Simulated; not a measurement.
# ZrO2 (P2_1/c): Ti_Zr, q = −1

One charge state (−1) of a substitutional impurity in ZrO2 (P2_1/c), run in a cell of 96 host atoms with 1 Zr taken out and 1 Ti put in.

Program: an electronic-structure code. Level of theory: plane-wave PAW DFT, r2SCAN; relaxation and single points of a defect supercell at fixed charge in a uniform background. Results are calculated unless marked as measured.

### Step 1. Set-up

The cell holds 96 atoms: 31 Zr, 64 O and 1 Ti. Its edges and angles: a = 10.304 Å, b = 10.454 Å, c = 10.658 Å, α = 90.0°, β = 99.4°, γ = 90.0°. It derives from ZrO2 (space group P2_1/c). Nearest the centre at fractional (0.638, 0.521, 0.605): Ti88 at 0.00 Å, O90 at 2.05 Å, O24 at 2.07 Å, O68 at 2.15 Å, O77 at 2.16 Å, O91 at 2.17 Å, O93 at 2.26 Å, O58 at 2.27 Å. The cell carries charge −1.

The host's dielectric constants go in as inputs: principal values (4.99, 5.46, 5.48) for the electrons alone, principal values (17.55, 22.75, 24.92) with the ions, computed on the host (DFPT, PBEsol, on the r2SCAN cell), and a cell off the functional's own equilibrium shifts the ionic part.

The cell's shortest repeat is 10.3 Å.

The run is spin-polarised, with the moment locked to 1 μB.

### Step 2. Geometry, r2SCAN

Each atom starts 0.05 Å or so off its site in a random direction. Forces are taken at one point at (¼, ¼, ¼). The cell holds 1 electron more than the neutral one, with a uniform background that keeps it neutral on the whole. The electron count is odd, so at least one spin is unpaired; this run locks the moment at 1 μB.

qm1_M1.relax/input.yaml reads:

```yaml
crystal:
  lattice:
    - [10.30448712, 0.0, 0.00352834]
    - [0.0, 10.45403705, 0.0]
    - [-1.74354127, 0.0, 10.51483505]
  atoms:
    - { symbol: Zr, position: [0.36192815, 0.47894413, 0.39512011] }
    - { symbol: Zr, position: [0.36192815, 0.27105587, 0.14512011] }
[... 7 atom lines left out ...]
    - { symbol: O, position: [0.22480158, 0.37131398, 0.48895345] }
    - { symbol: O, position: [0.4653976, 0.33315554, 0.32798761] }
[... 1 atom line left out ...]
    - { symbol: Zr, position: [0.36192815, 0.47894413, 0.89512011] }
    - { symbol: Zr, position: [0.36192815, 0.27105587, 0.64512011] }
[... 8 atom lines left out ...]
    - { symbol: O, position: [0.4653976, 0.33315554, 0.82798761] }
    - { symbol: O, position: [0.4653976, 0.41684446, 0.57798761] }
[... 4 atom lines left out ...]
    - { symbol: O, position: [0.0346024, 0.58315554, 0.42201239] }
[... 3 atom lines left out ...]
    - { symbol: O, position: [0.27519842, 0.62131398, 0.26104655] }
[... 1 atom line left out ...]
    - { symbol: O, position: [0.4653976, 0.83315554, 0.32798761] }
[... 2 atom lines left out ...]
    - { symbol: Zr, position: [0.36192815, 0.77105587, 0.64512011] }
[... 2 atom lines left out ...]
    - { symbol: O, position: [0.0346024, 0.58315554, 0.92201239] }
    - { symbol: O, position: [0.0346024, 0.66684446, 0.67201239] }
    - { symbol: O, position: [0.27519842, 0.62868602, 0.51104655] }
[... 1 atom line left out ...]
    - { symbol: O, position: [0.27519842, 0.62131398, 0.76104655] }
[... 1 atom line left out ...]
    - { symbol: O, position: [0.4653976, 0.83315554, 0.82798761] }
    - { symbol: O, position: [0.4653976, 0.91684446, 0.57798761] }
    - { symbol: Zr, position: [0.86192815, 0.47894413, 0.39512011] }
[... 1 atom line left out ...]
    - { symbol: Zr, position: [0.63807185, 0.22894413, 0.35487989] }
[... 4 atom lines left out ...]
    - { symbol: O, position: [0.72480158, 0.37868602, 0.23895345] }
[... 1 atom line left out ...]
    - { symbol: O, position: [0.72480158, 0.37131398, 0.48895345] }
[... 2 atom lines left out ...]
    - { symbol: Zr, position: [0.86192815, 0.47894413, 0.89512011] }
    - { symbol: Zr, position: [0.86192815, 0.27105587, 0.64512011] }
    - { symbol: Zr, position: [0.63807185, 0.22894413, 0.85487989] }
[... 2 atom lines left out ...]
    - { symbol: O, position: [0.5346024, 0.16684446, 0.67201239] }
    - { symbol: O, position: [0.77519842, 0.12868602, 0.51104655] }
    - { symbol: O, position: [0.72480158, 0.37868602, 0.73895345] }
    - { symbol: O, position: [0.77519842, 0.12131398, 0.76104655] }
    - { symbol: O, position: [0.72480158, 0.37131398, 0.98895345] }
    - { symbol: O, position: [0.9653976, 0.33315554, 0.82798761] }
    - { symbol: O, position: [0.9653976, 0.41684446, 0.57798761] }
[... 2 atom lines left out ...]
    - { symbol: Zr, position: [0.63807185, 0.72894413, 0.35487989] }
[... 1 atom line left out ...]
    - { symbol: O, position: [0.5346024, 0.58315554, 0.42201239] }
    - { symbol: O, position: [0.5346024, 0.66684446, 0.17201239] }
    - { symbol: O, position: [0.77519842, 0.62868602, 0.01104655] }
[... 1 atom line left out ...]
    - { symbol: O, position: [0.77519842, 0.62131398, 0.26104655] }
    - { symbol: O, position: [0.72480158, 0.87131398, 0.48895345] }
[... 3 atom lines left out ...]
    - { symbol: Zr, position: [0.86192815, 0.77105587, 0.64512011] }
    - { symbol: Zr, position: [0.63807185, 0.72894413, 0.85487989] }
    - { symbol: Ti, position: [0.63807185, 0.52105587, 0.60487989] }
    - { symbol: O, position: [0.5346024, 0.58315554, 0.92201239] }
    - { symbol: O, position: [0.5346024, 0.66684446, 0.67201239] }
    - { symbol: O, position: [0.77519842, 0.62868602, 0.51104655] }
    - { symbol: O, position: [0.72480158, 0.87868602, 0.73895345] }
    - { symbol: O, position: [0.77519842, 0.62131398, 0.76104655] }
[... 2 atom lines left out ...]
    - { symbol: O, position: [0.9653976, 0.91684446, 0.57798761] }
  host:
    repeats: [2, 2, 2]
    atoms:
      - { symbol: Zr, position: [0.7238563, 0.95788826, 0.79024022] }
      - { symbol: Zr, position: [0.7238563, 0.54211174, 0.29024022] }
      # ... 10 more atoms of the perfect host
total_charge: -1
basis:
  ecutwfc: 500
  xc_grid: 2
hamiltonian:
  xc: r2scan
  pseudopotentials: { kind: paw, paw: { folder: soft_1 } }
kpoints:
  mp_grid: { grid: [1, 1, 1], shift: [0.25, 0.25, 0.25] }
magnetization:
  spin_polarized: true
  initial_magnetization: 1
  spin_locking: { lock_magnetization: hard }
scf:
  occupations: { method: fixed }
  max_iter: 80
output:
  forces: true
  charged_corrections:
    epsilon: [[5.41, 0.0, 0.17], [0.0, 5.46, 0.0], [0.17, 0.0, 5.06]]
    static_epsilon: [[24.57, 0.0, 1.56], [0.0, 22.75, 0.0], [1.56, 0.0, 17.9]]
    defect_position: [0.638072, 0.521056, 0.60488]
relax:
  f_tol: 0.02
  max_steps: 80
  random_displacement: { amplitude: 0.05, seed: 3391 }
checkpoint:
  write: "../qm1_M1.relax.run"
  compress: false
  write_wavefunctions: true
  write_every: 100000
```

On the command line:

```
$ dft run input.yaml --threads 8 --pin off --max-ram 15073MiB --backend cpu --events-out ev --progress --plain --runs-dir out
```

Numbers of over 12 decimals in the logs are rounded to 6 here.

The log of the run:

```text
[... repeated set-up lines and file paths are left out, and long positions are rounded to six places ...]
Warning: This run holds its total moment fixed (magnetization.spin_locking.lock_magnetization: hard) and mixes its density by anderson or broyden (scf.mixing.algorithm, typed or taken by auto). [...]
Engine: dft, aarch64-unknown-linux-gnu
Pseudopotentials: kind: paw
Pseudopotential: Zr, paw, valence charge 12, recommended cutoff 500 eV (meta_gga), soft_1/Zr.paw
Pseudopotential: O, paw, valence charge 6, recommended cutoff 500 eV (meta_gga), soft_1/O.paw
Pseudopotential: Ti, paw, valence charge 12, recommended cutoff 500 eV (meta_gga), soft_1/Ti.paw
Functional definition: r2SCAN
  parameter k0 = 0.174
  parameter k1 = 0.065
  parameter a1 = 4.9479
  exchange = r2scan_x(k0 = k0, k1 = k1, a1 = a1)
  correlation = r2scan_c
Crystal: 96 atoms, lattice volume = 1132.759 Å³
Basis set: ecut = 500 eV, 28759 PW (Γ), exchange–correlation on 160×160×160 points (8 copies of the dense FFT grid, shifted against one another)
Bands: 481, of which v1, the nominal top of the filled ones, is band 385 counted from 1 (384 counted from 0)
Symmetry: 1 space group operations
k-points: 1
Non-local potential: Zr, projectors of the file, l = 0: 3, l = 1: 2, l = 2: 2, l = 3: 1
Non-local potential: O, projectors of the file, l = 0: 2, l = 1: 2, l = 2: 1
Non-local potential: Ti, projectors of the file, l = 0: 3, l = 1: 2, l = 2: 3, l = 3: 1
PAW form: soft (Blöchl's): semilocal exchange-correlation on the pseudo side does not see the compensation charge
PAW frozen core: Zr, regenerated for the run's functional (the file was generated under x = pbe(κ = 0.804, μ = 0.219515), c = pbe(β = 0.066725))
PAW frozen core: O, regenerated for the run's functional (the file was generated under x = pbe(κ = 0.804, μ = 0.219515), c = pbe(β = 0.066725))
PAW frozen core: Ti, regenerated for the run's functional (the file was generated under x = pbe(κ = 0.804, μ = 0.219515), c = pbe(β = 0.066725))
PAW one-centre angular grid: Zr, 590 points (default); XC on 160 Gauss nodes
PAW one-centre angular grid: O, 302 points (default); XC on 160 Gauss nodes
PAW one-centre angular grid: Ti, 590 points (default); XC on 160 Gauss nodes
Initial density: superposition of atomic densities (chi_scale 0.1, normalization cell, long waves kept (reshape's long-wave potential 0.12 eV rms))
Starting moments: Σ|m| = 1 μB on 96 of 96 sites
Initial wavefunctions: pseudopotential atomic-orbital guess
Functional: x = r2scan, c = r2scan; τ floored in thin density (d = 2e-4 eV/Å³)
SCF iter   1: F=—  HF=-169111.530233 eV  |F-HF|=—  |Δ(HF+E_count)|=         —  Δρ=3.15e-2 (↑3.06e-2 ↓3.15e-2)  dr2=4.73e1  dr2_τ=2.15e0  dr2_m=1.11e-2  M=1.000 μB ∫|m|=1.013 μB  β_m=1.20  ethr=3.10e-3  ⟨swp⟩=5.0  Hψ=2646  notcnv=0  defer=182
preconditioner: auto → Resta (q_TF=auto, 2.558 Å⁻¹)  ε∞=5.1  [insulator: Δε(μ)=0.106 eV  Ē_g=12.289 eV  n_scr=316 (ndim 8)  ℏωp=25.0 eV  f_vac=0.000  ε∞_Penn≈5.1]
spin=Collinear: Resta preconditioning applied to the charge; magnetization (m = ρ↑ − ρ↓) channel mixes plain (no charge-response kernel on spin).
SCF iter   2: F=—  HF=-169112.564548 eV  |F-HF|=—  |Δ(HF+E_count)|=    1.03e0  Δρ=2.55e-2 (↑2.55e-2 ↓2.15e-2)  dr2=2.08e1  dr2_τ=3.37e-1  dr2_m=6.44e-1  M=1.000 μB ∫|m|=1.163 μB  β_m=1.20  ethr=3.10e-3  ⟨swp⟩=4.0  Hψ=1811  notcnv=0  defer=185  κ⁻¹=1.0e0(r=1)
SCF iter   3: F=—  HF=-169114.512948 eV  |F-HF|=—  |Δ(HF+E_count)|=    1.95e0  Δρ=1.66e-2 (↑1.62e-2 ↓1.66e-2)  dr2=1.02e1  dr2_τ=1.44e-1  dr2_m=3.17e-2  M=1.000 μB ∫|m|=1.109 μB  β_m=1.20  ethr=2.71e-3  ⟨swp⟩=2.5  Hψ=2200  notcnv=0  defer=184  κ⁻¹=1.6e-1(r=2)
SCF iter   4: F=—  HF=-169116.460136 eV  |F-HF|=—  |Δ(HF+E_count)|=    1.95e0  Δρ=8.54e-3 (↑8.44e-3 ↓8.54e-3)  dr2=2.56e0  dr2_τ=3.95e-2  dr2_m=1.28e-2  M=1.000 μB ∫|m|=1.130 μB  β_m=1.20  ethr=1.33e-3  ⟨swp⟩=3.0  Hψ=1529  notcnv=0  defer=188  κ⁻¹=3.6e-2(r=3)
SCF iter   5: F=—  HF=-169116.623060 eV  |F-HF|=—  |Δ(HF+E_count)|=   1.63e-1  Δρ=3.82e-3 (↑3.82e-3 ↓3.56e-3)  dr2=5.68e-1  dr2_τ=7.68e-3  dr2_m=3.21e-3  M=1.000 μB ∫|m|=1.122 μB  β_m=1.20  ethr=3.32e-4  ⟨swp⟩=2.0  Hψ=1676  notcnv=0  defer=188  κ⁻¹=1.1e-2(r=4)
SCF iter   6: F=—  HF=-169116.605791 eV  |F-HF|=—  |Δ(HF+E_count)|=   1.73e-2  Δρ=1.62e-3 (↑1.62e-3 ↓1.53e-3)  dr2=8.12e-2  dr2_τ=1.63e-3  dr2_m=2.13e-3  M=1.000 μB ∫|m|=1.138 μB  β_m=1.20  ethr=7.39e-5  ⟨swp⟩=3.0  Hψ=2202  notcnv=0  defer=189  κ⁻¹=1.4e-3(r=5)
SCF iter   7: F=—  HF=-169116.623585 eV  |F-HF|=—  |Δ(HF+E_count)|=   1.78e-2  Δρ=1.13e-3 (↑1.13e-3 ↓1.13e-3)  dr2=3.70e-2  dr2_τ=7.67e-4  dr2_m=9.62e-5  M=1.000 μB ∫|m|=1.127 μB  β_m=1.20  ethr=1.06e-5  ⟨swp⟩=3.0  Hψ=1555  notcnv=0  defer=189  κ⁻¹=3.1e-4(r=6)
SCF iter   8: F=—  HF=-169116.642452 eV  |F-HF|=—  |Δ(HF+E_count)|=   1.89e-2  Δρ=3.34e-4 (↑3.34e-4 ↓3.01e-4)  dr2=3.89e-3  dr2_τ=6.36e-5  dr2_m=3.77e-5  M=1.000 μB ∫|m|=1.120 μB  β_m=1.20  ethr=4.81e-6  ⟨swp⟩=3.0  Hψ=1556  notcnv=0  defer=189  κ⁻¹=4.0e-5(r=7)
SCF iter   9: F=—  HF=-169116.641073 eV  |F-HF|=—  |Δ(HF+E_count)|=   1.38e-3  Δρ=1.85e-4 (↑1.85e-4 ↓1.78e-4)  dr2=9.03e-4  dr2_τ=2.54e-5  dr2_m=9.69e-6  M=1.000 μB ∫|m|=1.123 μB  β_m=1.20  ethr=5.06e-7  ⟨swp⟩=2.0  Hψ=1384  notcnv=0  defer=189  κ⁻¹=1.8e-5(r=8)
SCF iter  10: F=—  HF=-169116.641621 eV  |F-HF|=—  |Δ(HF+E_count)|=   5.48e-4  Δρ=1.08e-4 (↑1.08e-4 ↓1.01e-4)  dr2=2.63e-4  dr2_τ=8.30e-6  dr2_m=2.33e-6  M=1.000 μB ∫|m|=1.122 μB  β_m=1.20  ethr=1.17e-7  ⟨swp⟩=2.5  Hψ=1552  notcnv=0  defer=189  κ⁻¹=9.8e-6(r=8)
SCF iter  11: F=—  HF=-169116.641884 eV  |F-HF|=—  |Δ(HF+E_count)|=   2.63e-4  Δρ=5.48e-5 (↑5.48e-5 ↓3.91e-5)  dr2=4.93e-5  dr2_τ=9.63e-7  dr2_m=1.74e-6  M=1.000 μB ∫|m|=1.122 μB  β_m=1.20  ethr=3.42e-8  ⟨swp⟩=2.5  Hψ=1550  notcnv=0  defer=189  κ⁻¹=3.0e-6(r=8)
SCF iter  12: F=—  HF=-169116.641901 eV  |F-HF|=—  |Δ(HF+E_count)|=   1.73e-5  Δρ=4.69e-5 (↑4.69e-5 ↓3.20e-5)  dr2=3.28e-5  dr2_τ=4.51e-7  dr2_m=8.22e-7  M=1.000 μB ∫|m|=1.122 μB  β_m=1.20  ethr=6.41e-9  ⟨swp⟩=2.5  Hψ=1550  notcnv=0  defer=189  κ⁻¹=2.0e-6(r=8)
SCF iter  13: F=—  HF=-169116.641911 eV  |F-HF|=—  |Δ(HF+E_count)|=   9.59e-6  Δρ=3.21e-5 (↑3.21e-5 ↓2.58e-5)  dr2=1.66e-5  dr2_τ=1.69e-7  dr2_m=1.52e-7  M=1.000 μB ∫|m|=1.122 μB  β_m=1.20  ethr=4.26e-9  ⟨swp⟩=2.5  Hψ=1550  notcnv=0  defer=189  κ⁻¹=2.4e-6(r=8)
SCF iter  14: F=-169116.641920 eV  HF=-169116.641918 eV  |F-HF|=1.72e-6  |Δ(HF+E_count)|=   7.57e-6  Δρ=1.45e-5 (↑1.28e-5 ↓1.45e-5)  dr2=4.14e-6  dr2_τ=4.35e-8  dr2_m=3.82e-8  M=1.000 μB ∫|m|=1.122 μB  ethr=1.30e-9  ⟨swp⟩=4.0  Hψ=2510  notcnv=0
SCF 1 converged in 14 iterations: F = -169116.641920 eV  dr2 = 4.14e-6
[...]
SCF iter   4: F=—  HF=-169118.684220 eV  |F-HF|=—  |Δ(HF+E_count)|=   3.19e-5  Δρ=3.96e-5 (↑3.96e-5 ↓3.36e-5)  dr2=2.91e-5  dr2_τ=3.68e-7  dr2_m=2.22e-7  M=1.000 μB ∫|m|=1.118 μB  β_m=1.20  ethr=2.40e-8  ⟨swp⟩=2.5  Hψ=1549  notcnv=0  defer=183  κ⁻¹=7.9e-4(r=3)
SCF iter   5: F=—  HF=-169118.682394 eV  |F-HF|=—  |Δ(HF+E_count)|=   1.83e-3  Δρ=2.61e-5 (↑2.61e-5 ↓2.36e-5)  dr2=1.23e-5  dr2_τ=1.44e-7  dr2_m=5.44e-8  M=1.000 μB ∫|m|=1.118 μB  β_m=1.20  ethr=3.78e-9  ⟨swp⟩=2.5  Hψ=1549  notcnv=0  defer=183  κ⁻¹=5.8e-4(r=4)
SCF iter   6: F=—  HF=-169118.682400 eV  |F-HF|=—  |Δ(HF+E_count)|=   6.15e-6  Δρ=8.82e-6 (↑8.82e-6 ↓8.61e-6)  dr2=1.72e-6  dr2_τ=2.65e-8  dr2_m=1.23e-8  M=1.000 μB ∫|m|=1.118 μB  β_m=1.20  ethr=1.59e-9  ⟨swp⟩=2.5  Hψ=1549  notcnv=0  defer=183  κ⁻¹=1.4e-4(r=5)
SCF iter   7: F=—  HF=-169118.682401 eV  |F-HF|=—  |Δ(HF+E_count)|=   9.13e-7  Δρ=3.72e-6 (↑3.72e-6 ↓3.43e-6)  dr2=3.38e-7  dr2_τ=7.93e-9  dr2_m=3.04e-9  M=1.000 μB ∫|m|=1.118 μB  β_m=1.20  ethr=2.23e-10  ⟨swp⟩=2.5  Hψ=1549  notcnv=0  defer=183  κ⁻¹=3.1e-5(r=6)
SCF iter   8: F=—  HF=-169118.682401 eV  |F-HF|=—  |Δ(HF+E_count)|=   1.24e-7  Δρ=2.14e-6 (↑2.14e-6 ↓1.99e-6)  dr2=1.16e-7  dr2_τ=2.72e-9  dr2_m=2.65e-9  M=1.000 μB ∫|m|=1.118 μB  β_m=1.20  ethr=1.30e-11  ⟨swp⟩=4.0  Hψ=2510  notcnv=0  κ⁻¹=9.1e-6(r=7)
SCF iter   9: F=—  HF=-169118.682401 eV  |F-HF|=—  |Δ(HF+E_count)|=   6.88e-8  Δρ=1.17e-6 (↑1.17e-6 ↓7.49e-7)  dr2=1.91e-8  dr2_τ=6.30e-10  dr2_m=2.17e-9  M=1.000 μB ∫|m|=1.118 μB  β_m=1.20  ethr=1.30e-11  ⟨swp⟩=4.0  Hψ=2510  notcnv=0  κ⁻¹=1.5e-6(r=8)
SCF iter  10: F=-169118.682401 eV  HF=-169118.682401 eV  |F-HF|=4.31e-9  |Δ(HF+E_count)|=   8.70e-9  Δρ=9.54e-7 (↑9.54e-7 ↓6.68e-7)  dr2=1.17e-8  dr2_τ=4.30e-10  dr2_m=7.13e-10  M=1.000 μB ∫|m|=1.118 μB  ethr=2.49e-12  ⟨swp⟩=3.5  Hψ=2160  notcnv=0
SCF 7 converged in 10 iterations: F = -169118.682401 eV  dr2 = 1.17e-8
relax step   7: F+E_penalty+E_count = -169118.68240134 eV  Δ(F+E_penalty+E_count) = -6.819e-4 eV  max|allowed force component| = 1.262e-2 eV/Å  Δτ_max = 0.0084 Å  (10 SCF iters, accepted)
NSCF: frozen V_eff on 1 k-points
the band table was solved once a step of the walk had ended and its energy, with any forces and stress, was formed, with the checks that follow a solve (4031 applications of the Hamiltonian). They found nothing against the state; [...]
iter 1 solved again at ethr=1.54e-12 eV; its pass at ethr=3.10e-3 eV (dr2=1.18e-8 eV) is discarded
SCF iter   1: F=—  HF=-169118.682401 eV  |F-HF|=—  |Δ(HF+E_count)|=         —  Δρ=9.54e-7 (↑9.54e-7 ↓6.67e-7)  dr2=1.17e-8  dr2_τ=4.30e-10  dr2_m=7.14e-10  M=1.000 μB ∫|m|=1.118 μB  β_m=1.20  ethr=1.54e-12  ⟨swp⟩=2.0  Hψ=3412  notcnv=0
SCF iter   2: F=-169118.682401 eV  HF=-169118.682401 eV  |F-HF|=2.56e-9  |Δ(HF+E_count)|=   2.79e-9  Δρ=7.92e-7 (↑7.92e-7 ↓5.77e-7)  dr2=9.38e-9  dr2_τ=2.38e-10  dr2_m=2.52e-10  M=1.000 μB ∫|m|=1.118 μB  ethr=1.52e-12  ⟨swp⟩=3.0  Hψ=1775  notcnv=0
SCF 8 converged in 2 iterations: F = -169118.682401 eV  dr2 = 9.38e-9
NSCF: frozen V_eff on 1 k-points
the band table was solved once a step of the walk had ended and its energy, with any forces and stress, was formed, with the checks that follow a solve (2694 applications of the Hamiltonian). They found nothing against the state; [...]
SCF converged after 2 iterations
Stability not checked: this state was not tested for a lower state beside it, because the mixer in use, unlike msr1, does not test its closes by its own steps (another_mixer; see scf.mixing.algorithm and scf.lower_state_search)
Magnetization: 1.0000 μB (385.0000 up, 384.0000 down)
Absolute magnetization: 1.1155 μB (∫|ρ↑−ρ↓|, with the PAW one-centre terms)
Spin contamination: 0.0037 ħ² per cell (⟨S²⟩ above its minimum at these occupations)
Per-site moments (μB) at R_I (Å): [(0.000786619, 0.846472), (3.417451439615917e-5, 0.845715), (0.000317961, 0.848713), [... 93 left out ...]
Free energy (F): -169118.682401 eV
Harris-Foulkes:  -169118.682401 eV  (|F-HF|=2.56e-9)
Internal energy: -169118.682401 eV  (E = F + TS)
E sigma→0 (E₀):  -169118.682401 eV
Fermi energy:    13.197710 (↑ 13.197710, ↓ 9.853133) eV
--- Per-component energies (eV) ---
  E_band       = -3763.304224
  E_kinetic    = 21013.866531
  E_local      = -40350.820219  (includes V_loc(G=0)·N_el)
  E_nonlocal   = 5587.496465
  E_hartree    = 14131.115907
  E_xc         = -9357.207696
  E_vxc        = -13083.652835  (∫ρ·V_xc dr)
  E_paw        = -103989.726362  (= ΣΔE_a)
  E_vpaw       = -5992.983395  (= ΣTr[D̂ρ^β])
  E_aug_tail   = 0.016997  (compensation charges beyond the density's cutoff)
  E_vtau       = 800.540323  (kinetic-family band-sum trace: ∫τ·v_τ [+ j·A + Jᵃ·Aᵃ] dr)
  E_ewald      = -56146.019338
  E_core_change = -7.404685  (= ΣΔE_core)
  E_smearing   = -0.000000  (= −TS)
  E_closure    = -0.000000  (closes the sum)
  E_deformation_potential = -20.019748  (in the stress; not in F)
  Σ components = -169118.682401   (vs F -169118.682401, Δ=0.00e0)
--- Forces (eV/Å), atoms counted from 1 ---
  atom   1  Zr    -0.00404949     0.00081797    -0.00544351
  atom   2  Zr     0.00088708     0.00067237    -0.00176259
  [... 21 atoms left out ...]
  atom  24  O     -0.00756233    -0.00485685    -0.00763618
  [... 33 atoms left out ...]
  atom  58  O      0.00226304     0.00197141    -0.00031419
  [... 9 atoms left out ...]
  atom  68  O      0.00540749     0.01019699     0.00006388
  [... 8 atoms left out ...]
  atom  77  O     -0.00025879    -0.01259951     0.00480945
  [... 9 atoms left out ...]
  atom  87  Zr    -0.00361244    -0.00017552    -0.00432291
  atom  88  Ti     0.00057823     0.00719903     0.00804711
  [... 1 atom left out ...]
  atom  90  O     -0.00489192     0.00737559     0.00077150
  atom  91  O      0.00665039     0.00150289    -0.00216969
  [... 1 atom left out ...]
  atom  93  O      0.00149101    -0.00342381     0.00587576
  [... 3 atoms left out ...]
  max |Σ_I F_I| component: 2.21e-3 eV/Å
--- Charged-cell corrections in eV (Makov–Payne, q = -1.000 e, ε = [[24.570, 0.000, 1.560], [0.000, 22.750, 0.000], [1.560, 0.000, 17.900]]) ---
  F (periodic)     = -169118.682401  (uncorrected; the corrections below are reported, never added to it)
  E_corr1          = +0.090423  (monopole, q²α_M/2ε̄L, of the cell on which ε is isotropic)
  F Makov-Payne    = -169118.591978  (F + E_corr1; no measured alignment; for a localised charge, not one spread in a band: unchecked)
  no potential alignment in this run, which stands beside a crystal: run the host's input off dft write-host-input, and read the two finished runs by dft place-levels (neither reads a slab, a wire or a sheet, whose cell leaves a vacuum)
--- Band table (eV) ---
  k-point 0 ↑: bands = ["-47.4847", "-39.1365", "-39.1262", "-39.1212", [... 473 left out ...] "17.3063", "17.3352", "17.3721", "17.3897"]
  k-point 0 ↓: bands = ["-46.5157", "-39.1362", "-39.1260", "-39.1210", [... 473 left out ...] "17.3116", "17.3400", "17.3784", "17.3947"]
--- Relaxed structure (7 steps of the walk, 7 accepted, 0 SCFs on fresh bases) ---
  F+E_penalty+E_count = -169118.68240134 eV   max|allowed force component| = 1.262e-2 eV/Å
  atoms:
    - { symbol: Zr, position: [0.365666, 0.478171, 0.398013] }
    - { symbol: Zr, position: [0.362009, 0.270661, 0.144826] }
    [... 21 atoms left out ...]
    - { symbol: O, position: [0.467032, 0.415542, 0.577754] }
    [... 33 atoms left out ...]
    - { symbol: O, position: [0.724648, 0.370508, 0.488151] }
    [... 9 atoms left out ...]
    - { symbol: O, position: [0.722816, 0.379854, 0.738810] }
    [... 8 atoms left out ...]
    - { symbol: O, position: [0.538772, 0.580862, 0.425338] }
    [... 9 atoms left out ...]
    - { symbol: Zr, position: [0.638378, 0.725809, 0.852078] }
    - { symbol: Ti, position: [0.635880, 0.522242, 0.599965] }
    [... 1 atom left out ...]
    - { symbol: O, position: [0.535666, 0.663106, 0.673077] }
    - { symbol: O, position: [0.777670, 0.628267, 0.508750] }
    [... 1 atom left out ...]
    - { symbol: O, position: [0.777026, 0.622414, 0.760560] }
    [... 3 atoms left out ...]
```

The job ended after 8.6 min (8 threads of Arm Neoverse V1, shared host; peak memory 7.9 GiB; 67 min of CPU time).

[end of part 1 of 2]

[Logs are printed without paths, hosts, clocks, repeated set-up lines and the standing remarks that a program may print on its own settings, such as how far it seeks lower states.]

[Hosts, paths, dates, database ids (printed as entryN), source tags and the programs' standing remarks are cut or masked in the printed files.]

[A defect's name tells the site on which it was built; relaxed atoms can leave that site.]

[For some hosts the program warned that the k-mesh of the response run may be too coarse for force constants and the static dielectric constant; such warnings are not shown here.]
